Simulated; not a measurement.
# Al2O3 (Corundum): what the settings do to the optical spectrum

How far do the settings move the optical read-outs of Al2O3 (Corundum)?

Calculated with an electronic-structure code; DFT, PBE, plane-wave PAW, default files, scalar-relativistic, independent-particle optical response without local fields.

**What experiment says.**

For Al2O3, corundum (500 um thick double-side polished bare wafer, 300 K), “Measurement of optical constants of TiN and TiN/Ti/TiN multilayer films for microwave kinetic inductance photon-number-resolving detectors” (2018, arxiv:1802.06737) gives, by spectrophotometer reflectance and transmittance with transfer-matrix analysis: refractive index (n, approximately wavelength independent over 400-2000 nm, normal …) 1.75 [single wavelength-independent value for 400-2000 nm, dispersion neglected; derived from R …].

## (1) Starting point

It takes space group R-3c (No. 167, trigonal). The conventional cell has a = 4.760 Å, b = 4.760 Å, c = 12.996 Å, α = 90.00°, β = 90.00°, γ = 120.00°. Nearest to Al lie 6 O at 1.85 to 1.97 Å. Nearest to O lie 4 Al at 1.85 to 1.97 Å. Farther neighbours and most contacts between anions are not listed.

Coordinates:

```cif
data_structure
_symmetry_space_group_name_H-M 'R-3c:H'
_symmetry_Int_Tables_number 167
_cell_length_a 4.7605
_cell_length_b 4.7605
_cell_length_c 12.9956
_cell_angle_alpha 90.000
_cell_angle_beta 90.000
_cell_angle_gamma 120.000
_cell_volume 255.05
loop_
_atom_site_label
_atom_site_type_symbol
_atom_site_symmetry_multiplicity
_atom_site_Wyckoff_symbol
_atom_site_fract_x
_atom_site_fract_y
_atom_site_fract_z
_atom_site_occupancy
Al1 Al 12 c 0.66667 0.33333 0.18549 1
O1 O 18 e 0.97335 0.64001 0.08333 1
```

## (2) Spectrum

With the density converged, the vertical transitions are summed over the zone.

Contents of input.yaml:

```yaml
crystal:
  lattice:
    - [2.38025, 1.3742379782, 4.3318666667]
    - [-2.38025, 1.3742379782, 4.3318666667]
    - [0.0, -2.7484759565, 4.3318666667]
  atoms:
    - { symbol: Al, position: [0.85216, 0.85216, 0.85216] }
    - { symbol: Al, position: [0.64784, 0.64784, 0.64784] }
    - { symbol: Al, position: [0.14784, 0.14784, 0.14784] }
    - { symbol: Al, position: [0.35216, 0.35216, 0.35216] }
    - { symbol: O, position: [0.05668, 0.75, 0.44332] }
    - { symbol: O, position: [0.75, 0.44332, 0.05668] }
    - { symbol: O, position: [0.44332, 0.05668, 0.75] }
    - { symbol: O, position: [0.94332, 0.25, 0.55668] }
    - { symbol: O, position: [0.25, 0.55668, 0.94332] }
    - { symbol: O, position: [0.55668, 0.94332, 0.25] }
kpoints:
  mp_grid: { grid: [6, 6, 6] }
scf:
  occupations: { method: fixed }
hamiltonian:
  xc: pbe
  pseudopotentials: { kind: paw }
output:
  optics:
    e_range: [0, 14]
    de: 0.05
    sigma: 0.1
    nscf_kmesh: { grid: [6, 6, 6] }
    bands: { spectra_wanted_up_to: 14 }
```

Launch:

```bash
$ dft run input.yaml --threads 4 --pin off --max-ram 8192MiB --backend cpu --events-out ev --progress --plain --runs-dir out
```

Numbers of over 12 decimals in the logs are rounded to 6 here.

Log:

```text
[...]
Crystal: 10 atoms, lattice volume = 85.018 Å³
Basis set: ecut = 420 eV, 1653 PW (Γ)
Bands: 34, of which v1, the nominal top of the filled ones, is band 24 counted from 1 (23 counted from 0)
[...]
Space group: R-3c (ITA 167), of the structure as read, at distance tolerance 4.4e-5 Å
k-points: 32 of 216
[...]
preconditioner: auto → Resta (q_TF=auto, 2.480 Å⁻¹)  ε∞=3.5  [insulator: Δε(μ)=6.209 eV  Ē_g=17.619 eV  n_scr=20 (ndim 8)  ℏωp=27.9 eV  f_vac=0.000  ε∞_Penn≈3.5]
[...]
SCF 1 converged in 8 iterations: F = -5569.550902 eV  dr2 = 5.79e-13
[...]
SCF converged after 8 iterations
Free energy (F): -5569.550902 eV
[...]
Fermi energy:    7.750942 eV
[...]
(head of the table of spectra)
# eps_inf(xx yy zz) = 3.325114 3.325114 3.283866
# eps_inf_bands = all
# eps_inf_summed_bands(xx yy zz) = 3.191885 3.191885 3.151822
# eps_inf_completed(xx yy zz) = 3.325114 3.325114 3.283866
# k_sum = mesh_cells
# eps2_relative_error = 0.0012
# eps_inf_relative_error = 0.0048
# f_sum_n_eff(xx yy zz) = 27.539547 27.539547 27.446224 of n_electrons = 48.000000
# f_sum_n_eff_momentum_only(xx yy zz) = 28.612744 28.612744 28.552303
# n_bands = 55
# n_bands_set_by = photon_energy
# valid_up_to_ev = 23.625183
# evaluated_top_ev = 45.100000
# all_electron_strengths = true
# band_completion = completed
# lanczos_steps = 7
# wanted_up_to_ev = 14.000000
# change_inside_cells = 0.0003 (estimated)
```

Elapsed: 30 s, on 4 threads of Intel Xeon at 2.70GHz, shared host; peak memory 1.1 GiB; 1.9 min of CPU time.

Numbers from this step:

- electronic dielectric constant ε∞, mean over x, y and z (by symmetry where fewer were run): 3.311
- absorption onset, first axis (α over 10⁴ cm⁻¹, or the direct gap if that lies higher): 6.238 eV
- main peak of Im epsilon, first axis: 11.24 eV
- least direct gap on the mesh: 6.217 eV
- bands summed: 55
- spectra valid up to: 23.63 eV
- program's estimate of the k-sum error in Im epsilon: 0.12 %
- electrons in the f-sum: 27.54

The Im ε by photon energy; read off at these points:

```tsv
photon energy (eV)	E ∥ x or y	E ∥ z
6.00	1.1e-5	1.1e-4
6.50	0.380	0.391
7.00	0.594	0.618
7.50	0.749	0.772
8.00	0.931	0.907
8.50	1.09	1.05
9.00	1.29	1.22
9.50	1.69	1.53
10.00	2.89	3.12
10.50	4.09	3.95
11.00	5.25	4.84
11.20	6.17	5.19
11.25	6.20	5.13
11.50	5.95	4.89
12.00	5.00	3.87
12.30	5.54	3.45
12.50	5.30	3.71
13.00	4.33	4.10
13.50	3.64	4.35
13.80	3.77	4.49
14.00	3.70	4.31
```

## (3) Scissors of 0.4 eV

A scissors shift moves all empty bands up rigidly, as a cheap stand-in for the quasiparticle correction.

Changes to input.yaml since step 2:

```diff
@@ -28,2 +28,3 @@
     sigma: 0.1
+    scissors: 0.4
     nscf_kmesh: { grid: [6, 6, 6] }
```

Log:

```text
[...]
Crystal: 10 atoms, lattice volume = 85.018 Å³
Basis set: ecut = 420 eV, 1653 PW (Γ)
Bands: 34, of which v1, the nominal top of the filled ones, is band 24 counted from 1 (23 counted from 0)
[...]
k-points: 32 of 216
[...]
SCF 1 converged in 8 iterations: F = -5569.550902 eV  dr2 = 5.79e-13
[...]
SCF converged after 8 iterations
Free energy (F): -5569.550902 eV
[...]
Fermi energy:    7.750942 eV
[...]
(head of the table of spectra)
# eps_inf(xx yy zz) = 3.256893 3.256893 3.217072
# eps_inf_bands = all
# eps_inf_summed_bands(xx yy zz) = 3.120058 3.120058 3.080063
# eps_inf_completed(xx yy zz) = 3.256893 3.256893 3.217072
# k_sum = mesh_cells
# eps2_relative_error = 0.0012
# eps_inf_relative_error = 0.0050
# f_sum_n_eff(xx yy zz) = 27.309169 27.309169 27.148663 of n_electrons = 48.000000
# f_sum_n_eff_momentum_only(xx yy zz) = 28.441452 28.441452 28.328016
# n_bands = 54
# n_bands_set_by = photon_energy
# valid_up_to_ev = 23.510979
# evaluated_top_ev = 44.350000
# all_electron_strengths = true
# band_completion = completed
# lanczos_steps = 7
# wanted_up_to_ev = 14.000000
# change_inside_cells = 0.0003 (estimated)
```

Run time: 29 s. Hardware: 4 threads; peak memory 1.1 GiB; 1.8 min of CPU time.

This step gave:

```
electronic dielectric constant ε∞, mean over x, y and z (by symmetry where fewer were run) : 3.244
absorption onset, first axis (α over 10⁴ cm⁻¹, or the direct gap if that lies higher)      : 6.633 eV
main peak of Im epsilon, first axis                                                        : 11.64 eV
least direct gap on the mesh                                                               : 6.617 eV
bands summed                                                                               : 54
spectra valid up to                                                                        : 23.51 eV
electrons in the f-sum                                                                     : 27.31
```

The runs together, line E ∥ x or y. Table of Im ε, E ∥ x or y by photon energy; read off at these points:

```tsv
photon energy (eV)	base run	scissors of 0.4 eV
6.00	1.1e-5	0
6.50	0.380	0.00136
7.00	0.594	0.437
7.50	0.749	0.631
8.00	0.931	0.788
8.50	1.09	0.961
9.00	1.29	1.13
9.50	1.69	1.35
10.00	2.89	1.98
10.50	4.09	2.86
11.00	5.25	4.39
11.25	6.20	4.90
11.50	5.95	5.78
11.65	5.34	6.20
12.00	5.00	5.56
12.30	5.54	4.62
12.50	5.30	5.23
13.00	4.33	4.99
13.50	3.64	4.00
14.00	3.70	3.64
```

ε∞ goes from 3.31 to 3.24, the least direct gap goes from 6.22 to 6.62 eV, the onset goes from 6.24 to 6.63 eV and the main peak goes from 11.2 to 11.6 eV, at about the same cost.

## (4) Scissors of 0.8 eV

The gap is opened by hand; the transitions move up and the static response falls.

Changes to input.yaml since step 3:

```diff
@@ -28,3 +28,3 @@
     sigma: 0.1
-    scissors: 0.4
+    scissors: 0.8
     nscf_kmesh: { grid: [6, 6, 6] }
```

Log:

```text
[...]
Crystal: 10 atoms, lattice volume = 85.018 Å³
Basis set: ecut = 420 eV, 1653 PW (Γ)
Bands: 34, of which v1, the nominal top of the filled ones, is band 24 counted from 1 (23 counted from 0)
[...]
k-points: 32 of 216
[...]
SCF 1 converged in 8 iterations: F = -5569.550902 eV  dr2 = 5.79e-13
[...]
SCF converged after 8 iterations
Free energy (F): -5569.550902 eV
[...]
Fermi energy:    7.750942 eV
[...]
(head of the table of spectra)
# eps_inf(xx yy zz) = 3.193155 3.193155 3.154909
# eps_inf_bands = all
# eps_inf_summed_bands(xx yy zz) = 3.051684 3.051684 3.012314
# eps_inf_completed(xx yy zz) = 3.193155 3.193155 3.154909
# k_sum = mesh_cells
# eps2_relative_error = 0.0012
# eps_inf_relative_error = 0.0052
# f_sum_n_eff(xx yy zz) = 27.050657 27.050657 26.847541 of n_electrons = 48.000000
# f_sum_n_eff_momentum_only(xx yy zz) = 28.242147 28.242147 28.104574
# n_bands = 53
# n_bands_set_by = photon_energy
# valid_up_to_ev = 23.542262
# evaluated_top_ev = 44.600000
# all_electron_strengths = true
# band_completion = completed
# lanczos_steps = 7
# wanted_up_to_ev = 14.000000
# change_inside_cells = 0.0003 (estimated)
```

The job ended after 30 s (4 threads; peak memory 1.1 GiB).

Read-outs, printed or worked out from the files:

```
electronic dielectric constant ε∞, mean over x, y and z (by symmetry where fewer were run) : 3.180
absorption onset, first axis (α over 10⁴ cm⁻¹, or the direct gap if that lies higher)      : 7.030 eV
main peak of Im epsilon, first axis                                                        : 12.04 eV
least direct gap on the mesh                                                               : 7.017 eV
bands summed                                                                               : 53
spectra valid up to                                                                        : 23.54 eV
electrons in the f-sum                                                                     : 27.05
```

The runs together, line E ∥ x or y. Im ε, E ∥ x or y against photon energy; read off at these points:

```tsv
photon energy (eV)	base run	scissors of 0.8 eV
6.00	1.1e-5	0
6.50	0.380	0
7.00	0.594	0.0300
7.50	0.749	0.481
8.00	0.931	0.661
8.50	1.09	0.827
9.00	1.29	0.995
9.50	1.69	1.16
10.00	2.89	1.40
10.50	4.09	2.51
11.00	5.25	2.82
11.25	6.20	3.85
11.50	5.95	4.65
12.00	5.00	6.17
12.30	5.54	5.95
12.50	5.30	5.13
13.00	4.33	5.27
13.50	3.64	4.75
14.00	3.70	3.80
```

ε∞ goes from 3.31 to 3.18, the least direct gap goes from 6.22 to 7.02 eV, the onset goes from 6.24 to 7.03 eV and the main peak goes from 11.2 to 12.0 eV, at about the same cost.

## (5) Scissors of 1.2 eV

Changes to input.yaml since step 4:

```diff
@@ -28,3 +28,3 @@
     sigma: 0.1
-    scissors: 0.8
+    scissors: 1.2
     nscf_kmesh: { grid: [6, 6, 6] }
```

Log:

```text
[...]
Crystal: 10 atoms, lattice volume = 85.018 Å³
Basis set: ecut = 420 eV, 1653 PW (Γ)
Bands: 34, of which v1, the nominal top of the filled ones, is band 24 counted from 1 (23 counted from 0)
[...]
k-points: 32 of 216
[...]
SCF 1 converged in 8 iterations: F = -5569.550902 eV  dr2 = 5.79e-13
[...]
SCF converged after 8 iterations
Free energy (F): -5569.550902 eV
[...]
Fermi energy:    7.750942 eV
[...]
(head of the table of spectra)
# eps_inf(xx yy zz) = 3.133126 3.133126 3.096545
# eps_inf_bands = all
# eps_inf_summed_bands(xx yy zz) = 2.986782 2.986782 2.947060
# eps_inf_completed(xx yy zz) = 3.133126 3.133126 3.096545
# k_sum = mesh_cells
# eps2_relative_error = 0.0012
# eps_inf_relative_error = 0.0054
# f_sum_n_eff(xx yy zz) = 26.781064 26.781064 26.510406 of n_electrons = 48.000000
# f_sum_n_eff_momentum_only(xx yy zz) = 28.034460 28.034460 27.848886
# n_bands = 52
# n_bands_set_by = photon_energy
# valid_up_to_ev = 21.873127
# evaluated_top_ev = 43.950000
# all_electron_strengths = true
# band_completion = completed
# lanczos_steps = 7
# wanted_up_to_ev = 14.000000
# change_inside_cells = 0.0004 (estimated)
```

The job ended after 29 s (4 threads; peak memory 1.1 GiB; 1.8 min of CPU time).

Read-outs, printed or worked out from the files:

* electronic dielectric constant ε∞, mean over x, y and z (by symmetry where fewer were run): 3.121
* absorption onset, first axis (α over 10⁴ cm⁻¹, or the direct gap if that lies higher): 7.426 eV
* main peak of Im epsilon, first axis: 12.44 eV
* least direct gap on the mesh: 7.417 eV
* bands summed: 52
* spectra valid up to: 21.87 eV
* electrons in the f-sum: 26.78

The Im ε, E ∥ x or y has structure finer than the step of the table below, so its rows give means over 0.5 eV, whole bins alone (the curve runs from 0 to 14 eV). Peaks (eV: height): base run 11.25: 6.20, 12.30: 5.54; scissors of 1.2 eV 12.45: 6.20, 13.50: 5.54.

The runs together, line E ∥ x or y. Im ε, E ∥ x or y against photon energy; means over each step:

```tsv
photon energy (eV)	base run	scissors of 1.2 eV
5.5	0	0
6.0	0.00790	0
6.5	0.348	0
7.0	0.593	8.8e-6
7.5	0.755	0.172
8.0	0.930	0.518
8.5	1.09	0.690
9.0	1.30	0.862
9.5	1.85	1.03
10.0	2.87	1.21
10.5	3.92	1.50
11.0	5.40	2.63
11.5	5.77	3.25
12.0	4.98	4.82
12.5	5.20	6.01
13.0	4.27	5.02
13.5	3.67	5.35
```

ε∞ goes from 3.31 to 3.12, the least direct gap goes from 6.22 to 7.42 eV, the onset goes from 6.24 to 7.43 eV and the main peak goes from 11.2 to 12.4 eV, at about the same cost.

## (6) Scissors of 1.6 eV

Changes to input.yaml since step 5:

```diff
@@ -28,3 +28,3 @@
     sigma: 0.1
-    scissors: 1.2
+    scissors: 1.6
     nscf_kmesh: { grid: [6, 6, 6] }
```

Log:

```text
[...]
Crystal: 10 atoms, lattice volume = 85.018 Å³
Basis set: ecut = 420 eV, 1653 PW (Γ)
Bands: 34, of which v1, the nominal top of the filled ones, is band 24 counted from 1 (23 counted from 0)
[...]
k-points: 32 of 216
[...]
SCF 1 converged in 8 iterations: F = -5569.550902 eV  dr2 = 5.79e-13
[...]
SCF converged after 8 iterations
Free energy (F): -5569.550902 eV
[...]
Fermi energy:    7.750942 eV
[...]
(head of the table of spectra)
# eps_inf(xx yy zz) = 3.076381 3.076381 3.040958
# eps_inf_bands = all
# eps_inf_summed_bands(xx yy zz) = 2.924000 2.924000 2.884153
# eps_inf_completed(xx yy zz) = 3.076381 3.076381 3.040958
# k_sum = mesh_cells
# eps2_relative_error = 0.0012
# eps_inf_relative_error = 0.0055
# f_sum_n_eff(xx yy zz) = 26.468353 26.468353 26.136335 of n_electrons = 48.000000
# f_sum_n_eff_momentum_only(xx yy zz) = 27.788867 27.788867 27.573249
# n_bands = 51
# n_bands_set_by = photon_energy
# valid_up_to_ev = 22.273127
# evaluated_top_ev = 43.900000
# all_electron_strengths = true
# band_completion = completed
# lanczos_steps = 7
# wanted_up_to_ev = 14.000000
# change_inside_cells = 0.0003 (estimated)
```

It took 28 s on 4 threads; peak memory 1.1 GiB; 1.8 min of CPU time.

This step gave:

```
electronic dielectric constant ε∞, mean over x, y and z (by symmetry where fewer were run) : 3.065
absorption onset, first axis (α over 10⁴ cm⁻¹, or the direct gap if that lies higher)      : 7.823 eV
main peak of Im epsilon, first axis                                                        : 12.84 eV
least direct gap on the mesh                                                               : 7.817 eV
bands summed                                                                               : 51
spectra valid up to                                                                        : 22.27 eV
electrons in the f-sum                                                                     : 26.47
```

(Part 1 of 2 ends here.)

[Logs are printed without paths, hosts, clocks, repeated set-up lines and the standing remarks that a program may print on its own settings, such as how far it seeks lower states.]

[Hosts, paths, dates, database ids (printed as entryN), source tags and the programs' standing remarks are cut or masked in the printed files.]
